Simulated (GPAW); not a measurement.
Consider LiMoO2 (R-3m).

```xyz
4
Lattice="1.3846 0.7994 5.3498 -1.3846 0.7994 5.3498 0.0000 -1.5988 5.3498" Properties=species:S:1:pos:R:3 pbc="T T T"
Mo    0.0000    0.0000    0.0000
O     0.0000    0.0000   12.0950
O     0.0000    0.0000    3.9545
Li    0.0000    0.0000    8.0248
```

Absorber: atom 4, with 6 O at 2.05 Å (octahedral, site symmetry -3m). Method: GPAW, LDA, excited-electron core hole (neutral cell), 16-atom cell with 5.5 Å between holes, 7×7×7 k points, dipole transitions, Gaussian full width 0.9 eV up to 4 eV, rising linearly to 3.5 eV at 25 eV.

Q: Where do the maxima of the Li K edge fall?

Main maxima up to 24 eV above the zero (height): 2.3 eV (1.10), 7.5 eV (3.21), 11.8 eV (1.43) and 20.6 eV (0.35). A K edge sees empty p states on the absorber. The total-energy difference is 56.90 eV. One term is added: -3.34 eV, since the hole is spin-paired here and a spin-polarised one costs that much less in the free atom (computed apart). The photon energy is then 53.56 eV. The tabulated edge of the element is 54.7 eV. The functional leaves an error in such absolute values: in the free atom LDA prices this hole 1.0 eV below PBE (computed apart), and PBE is itself good to a few eV.

The Li K spectrum (energy from the lowest empty level; intensity scaled to a mean of 1 over the first 20 eV; polarised curves are means over the symmetry-equivalent atoms):

```tsv
E (eV)	isotropic	ε ⊥ c	ε ∥ c
-2.0	0.00	0.00	0.00
-1.4	0.00	0.00	0.00
-0.8	0.00	0.00	0.00
-0.2	0.02	0.02	0.01
0.4	0.05	0.05	0.03
1.0	0.08	0.09	0.07
1.6	0.45	0.43	0.50
2.2	1.10	1.15	0.98
2.8	0.75	0.88	0.49
3.4	0.33	0.37	0.24
4.0	0.29	0.28	0.31
4.6	0.84	1.01	0.51
5.2	1.85	2.33	0.90
5.8	2.76	3.40	1.47
6.4	3.03	3.53	2.02
7.0	3.07	2.81	3.59
7.6	3.21	1.99	5.64
8.2	2.58	1.52	4.70
8.8	1.47	1.00	2.40
9.4	0.90	0.59	1.52
10.0	0.75	0.56	1.12
10.6	0.90	0.94	0.81
11.2	1.23	1.55	0.58
11.8	1.43	1.95	0.39
12.4	1.25	1.74	0.27
13.0	0.85	1.17	0.22
13.6	0.56	0.74	0.22
14.2	0.46	0.55	0.26
14.8	0.41	0.45	0.33
15.4	0.36	0.36	0.37
16.0	0.32	0.28	0.39
16.6	0.29	0.25	0.37
17.2	0.29	0.25	0.36
17.8	0.30	0.26	0.38
18.4	0.31	0.26	0.42
19.0	0.33	0.25	0.48
19.6	0.34	0.25	0.52
20.2	0.35	0.26	0.54
20.8	0.35	0.27	0.52
21.4	0.35	0.28	0.48
22.0	0.33	0.28	0.44
22.6	0.31	0.27	0.41
23.2	0.30	0.26	0.38
23.8	0.29	0.25	0.36
24.4	0.28	0.25	0.34
25.0	0.28	0.27	0.31
25.6	0.30	0.30	0.30
26.2	0.33	0.34	0.30
26.8	0.36	0.40	0.30
27.4	0.41	0.46	0.31
28.0	0.45	0.51	0.32
28.6	0.48	0.56	0.33
29.2	0.50	0.58	0.32
29.8	0.49	0.58	0.31
30.4	0.46	0.55	0.29
31.0	0.43	0.51	0.27
31.6	0.39	0.45	0.26
```

The primitive cell holds an odd number of electrons, so a spin-paired run has to come out metallic; that is right for a metal, but some such compounds are magnetic or distorted insulators. The holes are only 5.5 Å apart, so the shape is probably not converged with cell size; no larger cell was run here. The structure is a computed Materials Project entry and may be a hypothetical form.

Measured cost of the runs behind these results (GPAW, LDA, LiMoO2, cutoff 500 eV), all on 4 MPI ranks of Arm Neoverse V1, shared host:

| run | atoms | k-mesh | spectrum's k-mesh | empty bands | core hole | wall time |
| --- | --- | --- | --- | --- | --- | --- |
| SCF | 4 | 10×10×10 | – | – | – | 75 s |
| core-level spectrum | 16 | 5×5×5 | 7×7×7 | 108 | XCH | 8.2 min |

[Banner, clock and machine lines of the logs are left out without a mark of their own.]

[Logs are printed without paths, hosts, clocks, repeated set-up lines and the standing remarks that a program may print on its own settings, such as how far it seeks lower states.]

[Hosts, paths, dates, database ids (printed as entryN), source tags and the programs' standing remarks are cut or masked in the printed files.]

[Lists of maxima count a maximum above −3 eV only where it reaches 4 % of the highest in the window and stands out from its surroundings by 2 % of it (1.5 % where it reaches 55 %); shoulders and weaker maxima are passed over, and of the rest the first, up to two pre-edge ones and the few strongest are named.]
